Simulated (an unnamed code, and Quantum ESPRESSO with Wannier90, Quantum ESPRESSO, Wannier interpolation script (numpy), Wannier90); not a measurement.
**Do two codes agree on the Hall response of FePt?**

Aim: run one cell of FePt through two programs and see how far the Hall conductivities agree.

Method: PBE, plane waves, spinors with spin–orbit coupling; Wannier interpolation on the unnamed code's states, and Quantum ESPRESSO with Wannier90.

**What experiment says.** Anomalous Hall conductivity: 1267 S/cm in size; the part that does not scale with the conductivity (intrinsic and side jump) in epitaxial L1₀ films, from K. M. Seemann et al., arXiv:0811.1258 (2008).

### Step 1. Starting point

Symmetry: P4/mmm, No. 123, tetragonal system. The conventional cell has a = 2.724 Å, b = 2.724 Å, c = 3.720 Å, α = 90.00°, β = 90.00°, γ = 90.00°. Fe has 8 Pt at 2.68 Å and 4 Fe at 2.72 Å nearest. Nearest to Pt lie 8 Fe at 2.68 Å and 4 Pt at 2.72 Å. Farther neighbours are not listed.

Structure file:

```cif
data_structure
_symmetry_space_group_name_H-M 'P 1'
_symmetry_Int_Tables_number 1
_cell_length_a 2.7235
_cell_length_b 2.7235
_cell_length_c 3.7200
_cell_angle_alpha 90.000
_cell_angle_beta 90.000
_cell_angle_gamma 90.000
_cell_volume 27.59
loop_
_atom_site_label
_atom_site_type_symbol
_atom_site_fract_x
_atom_site_fract_y
_atom_site_fract_z
_atom_site_occupancy
Fe1 Fe 0.00000 0.00000 0.00000 1
Pt2 Pt 0.50000 0.50000 0.50000 1
```

The cell is taken from the Crystallography Open Database. 

### Step 2. The state with spin–orbit coupling, the unnamed code

Without spin–orbit coupling the anomalous Hall conductivity of a collinear magnet vanishes, so the run uses two-component states. It also sets the energy scale for the windows of the Wannier step. With the coupling on, the direction of the moments lowers the symmetry and decides which components may be finite. A path through the zone is solved too, as a test for the model.

Starting order: parallel moments, majority spin along (0.00, 0.00, 1.00).

Contents of input.yaml:

```yaml
crystal:
  lattice:
    - [2.7235, 0.0, 0.0]
    - [0.0, 2.7235, 0.0]
    - [0.0, 0.0, 3.72]
  atoms:
    - { symbol: Fe, position: [0.0, 0.0, 0.0], spin: 2.8, spin_axis: [0.0, 0.0, 1.0] }
    - { symbol: Pt, position: [0.5, 0.5, 0.5] }
kpoints:
  mp_grid: { grid: [8, 8, 6] }
  band_path:
    path:
      - [0.0, 0.0, 0.0]
      - [0.0, 0.5, 0.0]
      - [0.5, 0.5, 0.0]
      - [0.0, 0.0, 0.0]
      - [0.0, 0.0, 0.5]
      - [0.0, 0.5, 0.5]
    npoints: 15
scf:
  occupations: { method: fermi_dirac, width: 0.05 }
  n_extra_bands: 20
  max_iter: 120
hamiltonian:
  xc: pbe
  pseudopotentials: { kind: nc_fr }
magnetization:
  noncollinear: true
  spin_orbit: true
basis:
  ecutwfc: 980.0
output:
  write_bands: true
  eigenvalues: true
checkpoint:
  write: ck
```

Command:

```bash
$ dft run input.yaml --threads 16 --pin off --max-ram 30720MiB --backend cpu --events-out ev --progress --plain --runs-dir out
```

Numbers of over 12 decimals in the logs are rounded to 6 here.

Log:

```text
Warning: basis.ecutwfc = 980 eV is below the records' recommended 1224.512381 eV, and the density's cutoff is lower with it unless basis.ecutrho_ratio is high enough to keep the records' density cutoff: compare with a run at a higher cutoff
scf.n_extra_bands = 20 over 34 filled bands (N_el = 34.0): the run solves 54 bands
Engine: dft, x86_64-unknown-linux-gnu
Pseudopotentials: kind: nc_fr
[...]
k-point 0: bands = [... 30 lower, 19.9926, 20.1445, 20.2399, 20.6189, 21.4630, 22.4207, 22.5460, 22.6601, ... 16 higher]
  k-point 1: bands = [... 30 lower, 19.6483, 19.9846, 20.1893, 20.4261, 21.1182, 21.3476, 21.8889, 22.1698, ... 16 higher]
  k-point 2: bands = [... 30 lower, 19.2569, 19.2696, 19.5425, 19.5760, 20.1016, 20.2867, 21.1958, 21.5480, ... 16 higher]
  k-point 59: bands = [... 30 lower, 19.4808, 19.5554, 21.2822, 21.6203, 21.6886, 22.5847, 26.5475, 27.3061, ... 16 higher]
[key lines of the parts left out:]
SCF converged after 13 iterations
Magnetization: |M| = 3.3585 μB,  M = (-0.0000, +0.0000, +3.3585) μB
Free energy (F): -6970.210469 eV
Fermi energy:    20.689372 eV
```

Run time: 6 s. Hardware: 16 threads of Intel Xeon 6975P-C (Granite Rapids), shared host; peak memory 1.5 GiB; 83 s of CPU time.

This step gave:

| Item | Value |
| --- | --- |
| Fermi energy | 20.69 eV |
| magnetization | 3.359 μB |

The run ends ferromagnetic, in the typed pattern.

The cutoff lies under the one recommended for these potentials, to save time; total energies need not be converged at it.

### Step 3. The Wannier set

The dense sums are done on a tight-binding model made from this coarse mesh. The frozen window covers the Fermi energy, where the model has to be best; the outer window reaches high to give the trial orbitals states to project on.

Trial orbitals: Fe 4s, Fe 4p, Fe 3d, Pt 6s, Pt 6p and Pt 5d (36 spinor functions). The windows are counted from the Fermi energy of the run before: outer to 43.2 eV above it, frozen to 3.0 eV.

input.yaml, the sections that differ from step 2:

```yaml
kpoints:
  mp_grid: { grid: [8, 8, 6] }
checkpoint:
  read: ck
  post_process_only: true
output:
  wannier:
    kmesh: [5, 5, 4]
    projections:
      - { species: Fe, l: s, shell: 4 }
      - { species: Fe, l: p, shell: 4 }
      - { species: Fe, l: d, shell: 3 }
      - { species: Pt, l: s, shell: 6 }
      - { species: Pt, l: p, shell: 6 }
      - { species: Pt, l: d, shell: 5 }
    seedname: w
    disentanglement: { window: [10.92, 63.94], frozen_window: [10.92, 23.69] }
# crystal, scf, hamiltonian, magnetization, basis: as in step 2
```

Log:

```text
[...]
Fe: the file doesn't list 4p, so it is added from the neutral free atom
Pt: the file doesn't list 6p, so it is added from the neutral free atom
[...]
Crystal: 2 atoms, lattice volume = 27.593 Å³
Basis set: ecut = 980 eV, 1907 PW (Γ)
Bands: 54, of which v1, the nominal top of the filled ones, is band 34 counted from 1 (33 counted from 0)
Symmetry: 8 space group operations + 8 with time reversal
[...]
--- Band table (eV; the first three rows and the last of 60) ---
  k-point 0: bands = [... 30 lower, 19.9926, 20.1445, 20.2399, 20.6189, 21.4630, 22.4207, 22.5460, 22.6601, ... 16 higher]
  k-point 1: bands = [... 30 lower, 19.6483, 19.9846, 20.1893, 20.4261, 21.1182, 21.3476, 21.8889, 22.1698, ... 16 higher]
  k-point 2: bands = [... 30 lower, 19.2569, 19.2696, 19.5425, 19.5760, 20.1016, 20.2867, 21.1958, 21.5480, ... 16 higher]
  k-point 59: bands = [... 30 lower, 19.4808, 19.5554, 21.2822, 21.6203, 21.6886, 22.5847, 26.5475, 27.3061, ... 16 higher]
[key lines of the parts left out:]
Magnetization: |M| = 3.3585 μB,  M = (-0.0000, +0.0000, +3.3585) μB
Free energy (F): -6970.210469 eV
Fermi energy:    20.689372 eV
```

It took 9.7 s on 16 threads; peak memory 2.4 GiB; 1.8 min of CPU time.

The run warns that some states missed the solver's threshold; the test on the path below shows whether that reached the model.

The run wrote the overlaps, projections and energies for the next step.

### Step 4. Sums over the zone

The Berry curvature peaks sharply where spin–orbit coupling splits states near the Fermi energy, so the sum is repeated on finer meshes, and a temperature smooths the occupation step.

A script picks the subspace from the projections, lowers the spread by a short descent, and takes spin and orbital operators from the orthonormalised projections. Pairs of states closer than 0.02 eV are damped in the spin and orbital sums (the key broadening serves the optics alone). Meshes are rounded to multiples of the Wannier mesh, and the results are averaged over the point group, which imposes its zeros and equalities. The tops of the windows are set anew from the energies on the Wannier mesh. Vectors are given as (σ_yz, σ_zx, σ_xy). The axis is that of the majority spin, which the programs print as a positive magnetization (up less down electrons); the magnetic moment of electrons points against their spin, so papers that count along it give the other sign.

Contents of berry.in:

```
seed = w
model = projections
fermi_energy = 20.68937
temperature = 300
threads = 16
electrons = 18
moments = 0.000 -0.000 2.866  0.000 0.000 0.369
meshes = 35 35 28  75 75 60  110 110 88
reduce_mesh = true
outer_window = 10.92 63.54
frozen_window = 10.92 23.69
subspace_iterations = 15
spread_steps = 150
start = atomic
broadening = 0.1
plane = -0.0 -0.5 -0.5  0 1 0  0 0 1
plane_points = 61
node_window = 0.2
node_mesh = 14
tight_binding_limit = true
bands_file = bands.tsv
path = 0 0 0  0 0.5 0  0.5 0.5 0  0 0 0  0 0 0.5  0 0.5 0.5
check_window = 1.5
```

Command:

```bash
$ python berry.py berry.in
```

Log:

```text
Wannier interpolation of Berry-phase quantities

 bands 88, functions 36, k-points 100 (5 5 4), neighbours 6
 states in the outer window: 64 to 71; frozen: 20 to 24
 subspace: Omega_I = 24.9443 A^2 after 15 iterations; least singular value of the projections 6.51e-02; spread descent 59 steps; share on the trial orbitals 0.9888
 total spread 40.4580 A^2
   n      centre (A)                     spread (A^2)
   1    0.0000    0.0001    0.0001     1.3926
   2   -0.0001   -0.0001    0.0001     1.4051
   3    0.0000    0.0000   -0.0001     1.6691
   4    0.0000    0.0000   -0.0002     1.7526
   5    0.0000    0.0000    0.0000     1.6313
   6    0.0001    0.0000    0.0000     1.6795
[...]
sums are averaged over 16 operations of the point group (8 with time reversal)
 Fermi level of the model for 18 electrons at 300 K: 20.7518 eV (+62 meV from the typed one)

 bands on the path within 1.5 eV of the Fermi level: miss against the run's own, r.m.s. 18.9 meV, largest 166 meV (1097 levels)
 model ready after 11 s

 anomalous Hall conductivity at the Fermi level (S/cm)
   mesh            T = 0: yz          zx          xy    |  T: yz          zx          xy       seconds   points summed
   35   35   28          0.0         0.0      -855.2  |         0.0         0.0      -823.1       6.0     34300
   75   75   60          0.0         0.0      -827.1  |         0.0         0.0      -830.0       4.9     28800
  110  110   88          0.0         0.0      -842.5  |         0.0         0.0      -827.2      18.0     93600
 mesh 35 35 28: spin Hall z:xy x:yz y:zx     355.8     889.7     298.0; orbital    1618.4    1384.7    1567.5; Nernst   0.000   0.000  -0.561
 mesh 75 75 60: spin Hall z:xy x:yz y:zx     350.8     935.5     291.0; orbital    1600.1    1430.7    1569.9; Nernst   0.000   0.000  -0.293
 mesh 110 110 88: spin Hall z:xy x:yz y:zx     349.2     953.8     291.0; orbital    1601.7    1437.7    1575.7; Nernst   0.000   0.000  -0.647
 without the off-diagonal position elements, mesh 75 75 60, at T:         0.0         0.0      -820.1
 largest part removed by the averaging on the shifted mesh 35 35 28 (noise of model and mesh): ahc 2, shc 100, ohc 73

 at the Fermi level, T = 300 K: states below 18.000, density of states 1.340 /eV a cell
 anomalous Nernst conductivity yz zx xy (A/(m K)):     0.000     0.000    -0.647
 plasma energies xx yy zz (eV):    6.416    6.416    5.553
 spin moment of the model (muB):    0.000    0.000    3.342
 orbital moment about the atoms (muB):   0.0000   0.0000   0.1369
 spin Hall conductivity ((hbar/e) S/cm); rows current, columns field
   x         0.0        0.0        0.0
             0.0        0.0      953.8
             0.0     -291.0        0.0
   y         0.0        0.0     -953.8
             0.0        0.0        0.0
           291.0        0.0        0.0
   z         0.0      349.2        0.0
          -349.2        0.0        0.0
             0.0        0.0        0.0
 orbital (atom-centred) Hall conductivity ((hbar/e) S/cm); rows current, columns field
   x         0.0        0.0        0.0
             0.0        0.0     1437.7
             0.0    -1575.7        0.0
   y         0.0        0.0    -1437.7
             0.0        0.0        0.0
          1575.7        0.0        0.0
   z         0.0     1601.7        0.0
         -1601.7        0.0        0.0
             0.0        0.0        0.0
[...]
curvature map on 61 x 61 points: largest |Omega| x y z (A^2)        0.0      249.8      391.1

 touching points of neighbouring bands within 0.2 eV: 9 found (3 s; the search isn't exhaustive)
    k (fractional)              lower band  E-EF (eV)  Chern number
   0.2594   0.2594   0.1165       18       0.189 line or unresolved
  -0.2594  -0.2594  -0.1165       18       0.189 line or unresolved
   0.2594   0.2594  -0.1165       18       0.189 line or unresolved
  -0.2594   0.2594   0.1165       18       0.189 line or unresolved
   0.2594  -0.2594   0.1165       18       0.189 line or unresolved
  -0.2594  -0.2594   0.1165       18       0.189 line or unresolved
   0.2594  -0.2594  -0.1165       18       0.189 line or unresolved
  -0.2594   0.2594  -0.1165       18       0.189 line or unresolved
   0.0000   0.0000  -0.2035       19       0.095       +1

 done after 51 s
```

It took 52 s on 16 threads; peak memory 0.46 GiB; 9.2 min of CPU time.

Counting electrons on the dense mesh moves the Fermi energy by +62 meV from the typed one; the mesh and smearing of the self-consistent run and the miss of the model all enter. All sums of the script use the moved value.

The model follows the run's bands within 1.5 eV of the Fermi energy to 19 meV r.m.s. and 166 meV at worst, inside the 50 and 400 meV that were set as limits.

On the meshes from coarse to fine the Hall conductivity along the spin axis at 300 K reads -823, -830 and -827 S/cm. The last step changes it by under 1 %, so at the Fermi energy the sum has settled for this model.

On the meshes from coarse to fine the spin Hall component z:xy at 300 K reads 356, 351 and 349 (hbar/e) S/cm. The last step changes it by under 1 %, so at the Fermi energy the sum has settled for this model.

T = 300 K, mesh [110, 110, 88]. Anomalous Hall conductivity, xy against shift of the Fermi energy, zero at the neutral filling:

```
shift of the Fermi energy (eV)  anomalous Hall conductivity, xy (S/cm)
                         -1.50                                   -1253
                         -1.40                                   -1371
                         -1.30                                   -1486
                         -1.20                                   -1386
                         -1.10                                   -1339
                         -1.00                                   -1646
                         -0.90                                   -1606
                         -0.80                                   -2026
                         -0.65                                   -2006
                         -0.55                                   -1947
                         -0.45                                   -1408
                         -0.35                                   -1191
                         -0.25                                   -1122
                         -0.15                                    -992
                         -0.05                                    -872
                          0.00                                    -827
                          0.05                                    -781
                          0.15                                    -713
                          0.25                                    -631
                          0.35                                    -519
                          0.45                                    -131
                          0.55                                     259
                          0.65                                   -43.6
                          0.80                                   -64.1
                          0.90                                    -322
                          1.00                                     250
                          1.10                                     870
                          1.20                                    1165
                          1.30                                    1144
                          1.40                                    1066
                          1.50                                     822
```

T = 300 K, mesh [110, 110, 88]. Table of spin Hall conductivity, z:xy by shift of the Fermi energy, zero at the neutral filling:

```
shift of the Fermi energy (eV)  spin Hall conductivity, z:xy ((hbar/e) S/cm)
                         -1.50                                           472
                         -1.35                                          1003
                         -1.20                                           744
                         -1.05                                           555
                         -0.95                                           471
                         -0.80                                           466
                         -0.65                                           862
                         -0.50                                           896
                         -0.35                                           580
                         -0.20                                           438
                         -0.05                                           362
                          0.00                                           349
                          0.05                                           340
                          0.20                                           333
                          0.35                                           349
                          0.50                                           406
                          0.65                                           420
                          0.80                                           485
                          0.95                                           578
                          1.05                                           635
                          1.20                                           682
                          1.35                                           730
                          1.50                                           758
```

### Step 5. The state with spin–orbit coupling, Quantum ESPRESSO

The second program starts from the same cell and the same pattern of moments (typed as fractions of the valence charge, somewhat larger).

Starting order: parallel moments, majority spin along (0.00, 0.00, 1.00).

Contents of scf.in:

```
&control
  calculation = 'scf', prefix = 'w', outdir = './tmp', pseudo_dir = './pseudo'
/
&system
  ibrav = 0, nat = 2, ntyp = 2
  ecutwfc = 77
  occupations = 'smearing', smearing = 'fd', degauss = 0.003675
  nbnd = 55
  noncolin = .true., lspinorb = .true.
  starting_magnetization(1) = 0.262, angle1(1) = 0.0000, angle2(1) = 0.0000
/
&electrons
  conv_thr = 1e-09, mixing_beta = 0.4, mixing_mode = 'plain', electron_maxstep = 100
/
CELL_PARAMETERS angstrom
 2.72350000 0.00000000 0.00000000
 0.00000000 2.72350000 0.00000000
 0.00000000 0.00000000 3.72000000
ATOMIC_SPECIES
 Fe 1.0 Fe.upf
 Pt 1.0 Pt.upf
ATOMIC_POSITIONS crystal
 Fe 0.00000000 0.00000000 0.00000000
 Pt 0.50000000 0.50000000 0.50000000
K_POINTS automatic
 8 8 6 0 0 0
```

Command:

```bash
$ OMP_NUM_THREADS=1 mpirun -n 16 pw.x -nk 8 -in scf.in > scf.out
```

Log:

```text
[excerpt: banner, timings and solver notes left out]
Program PWSCF v.7.5 starts
     bravais-lattice index     =            0
     lattice parameter (alat)  =       5.1467  a.u.
     unit-cell volume          =     186.2063 (a.u.)^3
     number of atoms/cell      =            2
     number of atomic types    =            2
     number of electrons       =        34.00
     number of Kohn-Sham states=           55
[...]
Called by *egterg:
     Called by h_psi:
     General routines
     Parallel routines
=------------------------------------------------------------------------------=
   JOB DONE.
=------------------------------------------------------------------------------=
=------------------------------------------------------------------------------=
   JOB DONE.
=------------------------------------------------------------------------------=
[key lines of the parts left out:]
total magnetization       =    -0.00    -0.00     3.36 Bohr mag/cell
!    total energy              =    -512.30973995 Ry
the Fermi energy is    20.6895 ev
convergence has been achieved in  12 iterations
```

Read from the output:

| Item | Value |
| --- | --- |
| Fermi energy | 20.69 eV |
| magnetization | 0, 0, 3.36 μB |
| absolute magnetization | 3.54 μB |

The run ends ferromagnetic, in the typed pattern.

(Part 1 of 2 ends here.)

[Logs and program files are shortened in this print: banners, set-up blocks, solver, clock and traceback lines can be left out without a mark of their own.]

[Logs are printed without paths, hosts, clocks, repeated set-up lines and the standing remarks that a program may print on its own settings, such as how far it seeks lower states.]

[Hosts, paths, dates, database ids (printed as entryN), source tags and the programs' standing remarks are cut or masked in the printed files.]

[Where a cell is said to come from a database of computed structures, the database is the Materials Project.]

[Lattice constants of own cells that a recipe calls measured were typed without a cited source.]
